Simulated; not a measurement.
# A hole started on a pair of Br atoms pulled together in LaBr3 (P6_3/m)

Aim: find out whether an added hole stays on a pair of Br atoms pulled together in LaBr3 (P6_3/m) by distorting the lattice there, how its energy compares with the band edge, and how the answer depends on the level of theory. The model is a cell of 128 host atoms.

Method: plane-wave PAW DFT, PBE0 form with 0.216 exact exchange; relaxation of all atoms of a supercell at fixed charge in a uniform background.

In doubt: the hybrid run may have settled on a false gap or state (step 2), so the values of those runs are not to be relied on; a hybrid run on one k-point (step 2), which bears on gaps, levels and energies.

## 1. Set-up

The cell holds 128 atoms: 32 La and 96 Br. Its edges and angles: a = 15.882 Å, b = 15.882 Å, c = 17.757 Å, α = 90.0°, β = 90.0°, γ = 120.0°. It derives from LaBr3 (space group P6_3/m). Nearest the centre at fractional (0.750, 0.750, 0.500): Br107 at 1.41 Å, Br117 at 1.41 Å, La105 at 2.55 Å, La114 at 2.55 Å, Br116 at 3.14 Å, Br110 at 3.14 Å, Br115 at 3.60 Å, Br109 at 3.60 Å. The cell carries charge +1.

Screening for the image-charge correction: ε∞ = (4.49, 4.49, 4.95), ε0 = (8.78, 8.78, 11.40), computed on the host (DFPT, PBEsol).

The cell's shortest repeat is 15.9 Å.

The centre named in tables marks the trial (a pair of Br atoms pulled together), and distances without another origin count from it. The distances above are those of the displaced start.

## 2. Relaxation with the hole, PBE0 (α = 0.216)

Semilocal functionals spread an added carrier through self-interaction, so the relaxation is made with exact exchange mixed in. Its share α is set to 1/ε∞ of the host. A carrier doesn't trap itself from the perfect lattice, where equivalent sites compete, so the atoms around the trial site start displaced and the spin starts there. The total moment is locked to that of one carrier.

File qp1_M1_trap.hrelax/input.yaml:

```yaml
crystal:
  lattice:
    - [15.88199238, 6.0e-08, 0.0]
    - [-7.94099624, 13.75420883, 0.0]
    - [0.0, 0.0, 17.7569234]
  atoms:
    - { symbol: La, position: [0.333333, 0.166667, 0.1875] }
    - { symbol: La, position: [0.166667, 0.333333, 0.0625] }
[... 8 atom lines left out ...]
    - { symbol: Br, position: [0.306913, 0.350004, 0.4375] }
[... 2 atom lines left out ...]
    - { symbol: Br, position: [0.043091, 0.193087, 0.4375] }
[... 5 atom lines left out ...]
    - { symbol: Br, position: [0.456909, 0.306913, 0.5625] }
    - { symbol: Br, position: [0.193087, 0.149996, 0.5625] }
[... 19 atom lines left out ...]
    - { symbol: La, position: [0.333333, 0.666667, 0.4375] }
[... 2 atom lines left out ...]
    - { symbol: Br, position: [0.456909, 0.806913, 0.3125] }
[... 1 atom line left out ...]
    - { symbol: Br, position: [0.043091, 0.693087, 0.4375] }
    - { symbol: Br, position: [0.149996, 0.956909, 0.4375] }
    - { symbol: Br, position: [0.350004, 0.543091, 0.3125] }
[... 1 atom line left out ...]
    - { symbol: La, position: [0.166667, 0.833333, 0.5625] }
[... 1 atom line left out ...]
    - { symbol: Br, position: [0.456909, 0.806913, 0.5625] }
[... 1 atom line left out ...]
    - { symbol: Br, position: [0.043091, 0.693087, 0.6875] }
    - { symbol: Br, position: [0.149996, 0.956909, 0.6875] }
    - { symbol: Br, position: [0.350004, 0.543091, 0.5625] }
[... 14 atom lines left out ...]
    - { symbol: Br, position: [0.649996, 0.456909, 0.1875] }
[... 1 atom line left out ...]
    - { symbol: La, position: [0.833333, 0.166667, 0.4375] }
[... 5 atom lines left out ...]
    - { symbol: Br, position: [0.649996, 0.456909, 0.4375] }
    - { symbol: Br, position: [0.850004, 0.043091, 0.3125] }
    - { symbol: La, position: [0.833333, 0.166667, 0.6875] }
    - { symbol: La, position: [0.666667, 0.333333, 0.5625] }
[... 4 atom lines left out ...]
    - { symbol: Br, position: [0.649996, 0.456909, 0.6875] }
    - { symbol: Br, position: [0.850004, 0.043091, 0.5625] }
[... 7 atom lines left out ...]
    - { symbol: Br, position: [0.850004, 0.043091, 0.8125] }
    - { symbol: La, position: [0.833333, 0.666667, 0.1875] }
[... 1 atom line left out ...]
    - { symbol: Br, position: [0.806913, 0.850004, 0.1875] }
[... 2 atom lines left out ...]
    - { symbol: Br, position: [0.543091, 0.693087, 0.1875] }
[... 2 atom lines left out ...]
    - { symbol: La, position: [0.833333, 0.666667, 0.4375] }
    - { symbol: La, position: [0.666667, 0.833333, 0.3125] }
    - { symbol: Br, position: [0.795485, 0.829792, 0.450171], spin: 0.5 }
    - { symbol: Br, position: [0.956909, 0.806913, 0.3125] }
    - { symbol: Br, position: [0.693087, 0.649996, 0.3125] }
    - { symbol: Br, position: [0.543091, 0.693087, 0.4375] }
    - { symbol: Br, position: [0.649996, 0.956909, 0.4375] }
    - { symbol: Br, position: [0.850004, 0.543091, 0.3125] }
    - { symbol: La, position: [0.833333, 0.666667, 0.6875] }
    - { symbol: La, position: [0.666667, 0.833333, 0.5625] }
    - { symbol: Br, position: [0.806913, 0.850004, 0.6875] }
    - { symbol: Br, position: [0.956909, 0.806913, 0.5625] }
    - { symbol: Br, position: [0.704515, 0.670208, 0.549829], spin: 0.5 }
    - { symbol: Br, position: [0.543091, 0.693087, 0.6875] }
    - { symbol: Br, position: [0.649996, 0.956909, 0.6875] }
    - { symbol: Br, position: [0.850004, 0.543091, 0.5625] }
[... 1 atom line left out ...]
    - { symbol: La, position: [0.666667, 0.833333, 0.8125] }
[... 1 atom line left out ...]
    - { symbol: Br, position: [0.956909, 0.806913, 0.8125] }
    - { symbol: Br, position: [0.693087, 0.649996, 0.8125] }
[... 2 atom lines left out ...]
    - { symbol: Br, position: [0.850004, 0.543091, 0.8125] }
  host:
    repeats: [2, 2, 4]
    atoms:
      - { symbol: La, position: [0.666667, 0.333333, 0.75] }
      - { symbol: La, position: [0.333333, 0.666667, 0.25] }
      # ... 6 more atoms of the perfect host
total_charge: 1
basis:
  ecutwfc: 420
  xc_grid: 2
hamiltonian:
  xc: { preset: pbe0, exx: 0.216 }
kpoints:
  mp_grid: { grid: [1, 1, 1] }
magnetization:
  spin_polarized: true
  initial_magnetization: 1
  spin_locking: { lock_magnetization: hard }
scf:
  occupations: { method: fixed }
  max_iter: 80
output:
  forces: true
  charged_corrections:
    epsilon: [4.49, 4.49, 4.95]
    static_epsilon: [8.78, 8.78, 11.4]
    defect_position: [0.75, 0.75, 0.5]
relax:
  f_tol: 0.03
  max_steps: 45
  random_displacement: { amplitude: 0.02, seed: 3010 }
checkpoint:
  write: "../qp1_M1_trap.hrelax.run"
  compress: false
  write_wavefunctions: true
  write_every: 100000
```

On the command line:

```console
$ dft run input.yaml --threads 32 --pin off --max-ram 131891MiB --backend cuda --events-out ev --progress --plain --runs-dir out
```

Numbers of over 12 decimals in the logs are rounded to 6 here.

The log of the run:

```text
[... repeated set-up lines and file paths are left out, and long positions are rounded to six places ...]
Engine: dft, aarch64-unknown-linux-gnu
Pseudopotentials: kind: paw
Pseudopotential: La, paw, valence charge 11, recommended cutoff 420 eV (normal), La.paw
Pseudopotential: Br, paw, valence charge 7, recommended cutoff 420 eV (normal), Br.paw
Functional definition: unnamed
  parameter a_1 = 0.216
  exchange = (1 - a_1)*pbe_x + a_1*exact_x
  correlation = pbe_c
davidson cushion auto → on  (no smearing: the cushion is to keep the highest requested band from converging to the state above it; pin scf.eigensolver.cushion to override)
[...]
Crystal: 128 atoms, lattice volume = 3878.898 Å³
Basis set: ecut = 420 eV, 75725 PW (Γ), exchange–correlation on 216×216×240 points (8 copies of the dense FFT grid, shifted against one another)
Bands: 640, of which v1, the nominal top of the filled ones, is band 512 counted from 1 (511 counted from 0)
Symmetry: 1 space group operations
k-points: 1
Non-local potential: La, projectors of the file, l = 0: 3, l = 1: 2, l = 2: 2, l = 3: 3
Non-local potential: Br, projectors of the file, l = 0: 2, l = 1: 2, l = 2: 2
PAW form: soft (Blöchl's): semilocal exchange-correlation on the pseudo side does not see the compensation charge
PAW frozen core: La, regenerated for the run's functional, and the local potential with it (the file was generated under x = pbe(κ = 0.804, μ = 0.219515), c = pbe(β = 0.066725))
PAW frozen core: Br, regenerated for the run's functional, and the local potential with it (the file was generated under x = pbe(κ = 0.804, μ = 0.219515), c = pbe(β = 0.066725))
PAW one-centre angular grid: La, 590 points (default); XC on 64 Gauss nodes
PAW one-centre angular grid: Br, 110 points (default); XC on 64 Gauss nodes
Initial density: superposition of atomic densities (chi_scale 0.1, normalization cell, long waves kept (reshape's long-wave potential 0.06 eV rms))
Starting moments: Σ|m| = 1 μB on 2 of 128 sites
Initial wavefunctions: pseudopotential atomic-orbital guess
[...]
Functional: x = pbe(κ = 0.804, μ = 0.219515), c = pbe(β = 0.066725), warm-up for x = 0.784 pbe(κ = 0.804, μ = 0.219515) + 0.216 exact, c = pbe(β = 0.066725)
SCF iter   1: F=—  HF=-467553.976851 eV  |Δ(HF+E_count)|=         —  Δρ=7.74e-2 (↑7.74e-2 ↓7.59e-2)  dr2=2.09e3  dr2_m=1.30e-1  M=1.000 μB ∫|m|=1.408 μB  Hψ=3949
preconditioner: auto → none  [insulator: Δε(μ)=0.001 eV  Ē_g=7.327 eV  n_scr=708 (ndim 8)  ℏωp=18.5 eV  f_vac=0.054]
SCF iter   2: F=—  HF=-467660.261378 eV  |Δ(HF+E_count)|=    1.06e2  Δρ=3.76e-2 (↑3.76e-2 ↓3.73e-2)  dr2=4.84e2  dr2_m=1.19e-1  M=1.000 μB ∫|m|=1.116 μB  Hψ=4701
[...]
SCF iter  25: F=-467448.855051 eV  HF=-467448.855051 eV  |Δ(HF+E_count)|=   1.34e-8  Δρ=6.67e-7 (↑3.13e-7 ↓6.67e-7)  dr2=6.31e-8  dr2_m=5.74e-9  M=1.000 μB ∫|m|=1.123 μB  Hψ=2846
SCF 1 converged in 25 iterations: F = -467448.855051 eV  dr2 = 6.31e-8
  greatest PAW one-centre occupation: 0.972 electrons in one spin orbital (limit 2), on the La atom at site 80 (counted from 0), in its partial waves of l = 0
the semilocal start has a gap of 0.011 eV: under exact exchange another state, often on complex orbitals, can lie lower than the one that it leads to. A single point with scf.lower_state_search: full and scf.eigensolver.gamma_real: false can look for it
[...]
Starting moments: Σ|m| = 1 μB on 2 of 128 sites; this step starts from the density that it was given
[...]
Exchange kernel: α = 0.2160, full range, Wigner–Seitz truncation, v(0) = 8471.8737 eV·Å³, q-mesh 1×1×1, nearest image of the exchange supercell L = 15.88 Å, pair-density grid 72×72×75, without the augmentation charges, whose exchange is taken in its separable [...]
Frozen-core exchange: fock
[...]
eigensolver tolerance schedule calibrated: the retry pair's looser diagonalisation under-reported the residual by θ = 0.55 (0.19/decade); [...]
[...]
hybrid outer 1: dexx = +8.603e-1 eV, tail = 1.71e-3 eV
[...]
hybrid outer 2: dexx = +1.021e-3 eV, tail = 2.44e-6 eV, Δε = 1.95e-2 eV (about 1.51e-3 eV left of the loop's levels), ΔF = 1.91e-2 eV/Å (tail 2.83e-3)
[...]
hybrid outer 3: dexx = +1.460e-5 eV, tail = 1.85e-7 eV, Δε = 1.63e-3 eV (about 4.24e-4 eV left of the loop's levels), ΔF = 1.36e-3 eV/Å (tail 7.59e-4)
[...]
hybrid outer 1: dexx = +1.007e1 eV, tail = 2.42e0 eV
[...]
SCF 7 converged in 5 iterations: F = -467705.626688 eV  dr2 = 1.16e-5
[...]
relax step   2: F+E_penalty+E_count = -467705.62668845 eV  Δ(F+E_penalty+E_count) = -8.169e-1 eV  max|allowed force component| = 3.519e-1 eV/Å  Δτ_max = 0.1949 Å  (11 SCF iters, dr2 threshold 1.00e-4 eV, accepted)
[... the SCF cycles and remarks between the steps are left out from here to the last step ...]
relax step   4: F+E_penalty+E_count = -467705.74442657 eV  Δ(F+E_penalty+E_count) = -1.177e-1 eV  max|allowed force component| = 6.240e-2 eV/Å  Δτ_max = 0.0972 Å  (16 SCF iters, accepted)
[...]
hybrid outer 2: dexx = +9.449e-4 eV, tail = 9.87e-6 eV, Δε = 2.40e-2 eV (about 2.57e-4 eV left of the loop's levels), ΔF = 4.35e-1 eV/Å (tail 3.11e-2)
[...]
hybrid outer 3: dexx = +8.729e-8 eV, tail = 3.42e-8 eV, Δε = 1.99e-4 eV (about 5.18e-5 eV left of the loop's levels), ΔF = 1.01e-3 eV/Å (tail 2.54e-3)
[...]
hybrid outer 1: dexx = +1.147e-1 eV, tail = 2.41e-4 eV
[...]
SCF iter   3: F=—  HF=-467705.752723 eV  |Δ(HF+E_count)|=   2.96e-7  Δρ=1.91e-6 (↑1.44e-6 ↓1.91e-6)  dr2=6.16e-7  dr2_m=4.67e-8  M=1.000 μB ∫|m|=1.147 μB  Hψ=4857
SCF iter   4: F=—  HF=-467705.752722 eV  |Δ(HF+E_count)|=   1.13e-7  Δρ=1.14e-6 (↑8.22e-7 ↓1.14e-6)  dr2=6.14e-8  dr2_m=2.03e-8  M=1.000 μB ∫|m|=1.147 μB  Hψ=3923
SCF iter   5: F=-467705.752722 eV  HF=-467705.752722 eV  |Δ(HF+E_count)|=   1.53e-8  Δρ=4.79e-7 (↑3.51e-7 ↓4.79e-7)  dr2=1.06e-8  dr2_m=4.83e-9  M=1.000 μB ∫|m|=1.147 μB sched 5.61e-12)  Hψ=4942
SCF 18 converged in 5 iterations: F = -467705.752722 eV  dr2 = 1.06e-8
[...]
hybrid outer 2: dexx = +2.558e-6 eV, tail = 4.21e-8 eV, Δε = 1.55e-3 eV (about 4.04e-5 eV left of the loop's levels), ΔF = 1.65e-2 eV/Å (tail 3.23e-3)
[...]
relax step   6: F+E_penalty+E_count = -467705.75272274 eV  Δ(F+E_penalty+E_count) = -1.740e-3 eV  max|allowed force component| = 2.217e-2 eV/Å  Δτ_max = 0.0161 Å  (11 SCF iters, accepted)
hybrid SCF converged: 2 outer / 11 inner (+0 warm-up), last move |dexx| = 2.56e-6 eV, tail = 4.21e-8 eV
Magnetization: 1.0000 μB (512.0000 up, 511.0000 down)
Absolute magnetization: 1.1308 μB (∫|ρ↑−ρ↓|, with the PAW one-centre terms)
Spin contamination: 0.0040 ħ² per cell (⟨S²⟩ above its minimum at these occupations)
Per-site moments (μB) at R_I (Å): [(4.360057383682529e-6, 1.265559), (3.533276211130129e-5, 1.266096), (5.473701089147894e-5, 1.262904), [... 6 left out ...]
Free energy (F): -467705.752723 eV
Harris-Foulkes:  -467705.752723 eV  (|F-HF|=2.04e-9)
Internal energy: -467705.752723 eV  (E = F + TS)
E sigma→0 (E₀):  -467705.752723 eV
Fermi energy:    3.923881 (↑ 3.922455, ↓ 3.923881) eV
--- Per-component energies (eV) ---
  E_band       = -5032.872082
  E_kinetic    = 18911.796901
  E_local      = -37092.249389  (includes V_loc(G=0)·N_el)
  E_nonlocal   = 9756.767837
  E_hartree    = 11372.414176
  E_xc         = -23850.571079
  E_vxc        = -11831.616819  (∫ρ·V_xc dr)
  E_exx        = -2072.836370  (= α·E_x^exact, valence–valence)
  E_paw        = -393188.683837  (= ΣΔE_a)
  E_vpaw       = -3376.726994  (= ΣTr[D̂ρ^β])
  E_aug_tail   = -0.000020  (compensation charges beyond the density's cutoff)
  E_ewald      = -51508.914290
  E_core_change = -33.476653  (= ΣΔE_core)
  E_smearing   = -0.000000  (= −TS)
  E_closure    = 0.000001  (closes the sum)
  E_deformation_potential = 12.551653  (in the stress; not in F)
  Σ components = -467705.752723   (vs F -467705.752723, Δ=0.00e0)
--- Forces (eV/Å), atoms counted from 1 ---
  atom   1  La     0.00103568     0.00328726     0.00400533
  atom   2  La    -0.00119037    -0.00146433    -0.00086912
  [... 4 atoms left out ...]
  [... 122 more lines of this table ...]
  max |Σ_I F_I| component: 2.18e-5 eV/Å
--- Charged-cell corrections in eV (Makov–Payne, q = +1.000 e, ε = [8.780, 8.780, 11.400]) ---
  F (periodic)     = -467705.752723  (uncorrected; the corrections below are reported, never added to it)
  E_corr1          = +0.136716  (monopole, q²α_M/2ε̄L, of the cell on which ε is isotropic)
  F Makov-Payne    = -467705.616006  (F + E_corr1; no measured alignment; for a localised charge, not one spread in a band: unchecked)
  no potential alignment in this run, which stands beside a crystal: run the host's input off dft write-host-input, and read the two finished runs by dft place-levels (neither reads a slab, a wire or a sheet, whose cell leaves a vacuum)
--- Band table (eV) ---
  k-point 0 ↑: bands = ["-29.6974", "-29.6971", "-29.6573", "-29.6569", "-29.6115", "-29.6106", "-29.5811", "-29.5807", "-29.5738", [... rest cut ...]
  k-point 0 ↓: bands = ["-29.6983", "-29.6980", "-29.6583", "-29.6578", "-29.6105", "-29.6096", "-29.5811", "-29.5807", "-29.5740", [... rest cut ...]
  guard bands above this table: 59 of the run's 640 bands. The solve was not asked for them (output.publish_guard_bands: true or output.eigenvalues: true publishes all)
--- Relaxed structure (6 steps of the walk, 5 accepted, 0 SCFs on fresh bases) ---
  F+E_penalty+E_count = -467705.75272274 eV   max|allowed force component| = 2.217e-2 eV/Å
  atoms:
    - { symbol: La, position: [0.333693, 0.167235, 0.187307] }
    - { symbol: La, position: [0.165849, 0.331726, 0.062718] }
    [... 4 atoms left out ...]
  [... 122 more lines of this table ...]
```

Wall time 3 min (1 × NVIDIA GB200 with 32 threads of Arm Neoverse V2, shared host); peak memory 5.9 GiB.

Relaxation path:

```tsv
step	energy less that of the first step (eV)	largest force component (eV/Å)
1	0.0000	1.5299
2	-0.8169	0.3519
3	-0.7625	0.3594
4	-0.9346	0.0624
5	-0.9412	0.0389
6	-0.9429	0.0222
```

Relaxation step 3 was tried and not accepted.

The atoms that moved most (Å, from the sites as typed, ahead of the random displacement):

```tsv
atom	dx	dy	dz	length
La114	-0.236	0.117	0.083	0.276
La105	0.236	-0.117	-0.082	0.276
Br80	0.076	-0.136	0.130	0.203
Br87	-0.076	0.134	-0.128	0.200
Br119	-0.113	0.045	0.087	0.149
Br112	0.113	-0.044	-0.087	0.149
Br107	-0.014	0.146	0.015	0.147
Br117	0.015	-0.146	-0.014	0.147
```

The moves above count from the input, in which the atoms at the trial site were already displaced.

The atoms nearest to the centre after the run:

```tsv
atom	distance (Å)
Br117	1.519
Br107	1.519
La114	2.819
La105	2.820
Br110	3.165
Br116	3.167
Br109	3.537
Br115	3.538
```

Largest moments: 0.37 μB on Br107, 0.37 μB on Br117 and 0.04 μB on Br80. The sizes of the moments in the atoms' spheres add to about 0.9 μB, shared by 3.0 atoms in effect, 81 % of it within 3.2 Å of the largest: the carrier is localised at or next to the trial site.

## 3. The states that it is compared with

Its energy has a meaning only beside the cell without the carrier and the carrier left in the undistorted cell, under the same functional.

Times on 1 × NVIDIA GB200 with 32 threads of Arm Neoverse V2, shared host:

```tsv
charge	start	kind	largest moment on one atom (μB)	time
0	ideal sites	relaxation	-	49 s
+1	the relaxed neutral cell	single point, state in doubt	0.01	83 s
```

Distances from Br107, which holds the largest moment, without and with the hole:

```tsv
atom	without (Å)	with (Å)	change (Å)
Br117	3.57	3.04	-0.53
La114	3.07	3.09	0.02
La106	3.07	3.25	0.18
La105	3.15	3.32	0.17
Br116	3.55	3.44	-0.11
Br88	3.55	3.52	-0.03
Br109	3.57	3.54	-0.03
Br80	3.55	3.61	0.06
Br108	3.55	3.69	0.14
Br110	3.67	3.58	-0.09
```

The hole binds Br107 and Br117 into a pair, 3.57 Å apart without it and 3.04 Å with it.

(Part 1 of 2 ends here.)

[Logs are printed without paths, hosts, clocks, repeated set-up lines and the standing remarks that a program may print on its own settings, such as how far it seeks lower states.]

[Hosts, paths, dates, database ids (printed as entryN), source tags and the programs' standing remarks are cut or masked in the printed files.]

[For some hosts the program warned that the k-mesh of the response run may be too coarse for force constants and the static dielectric constant; such warnings are not shown here.]
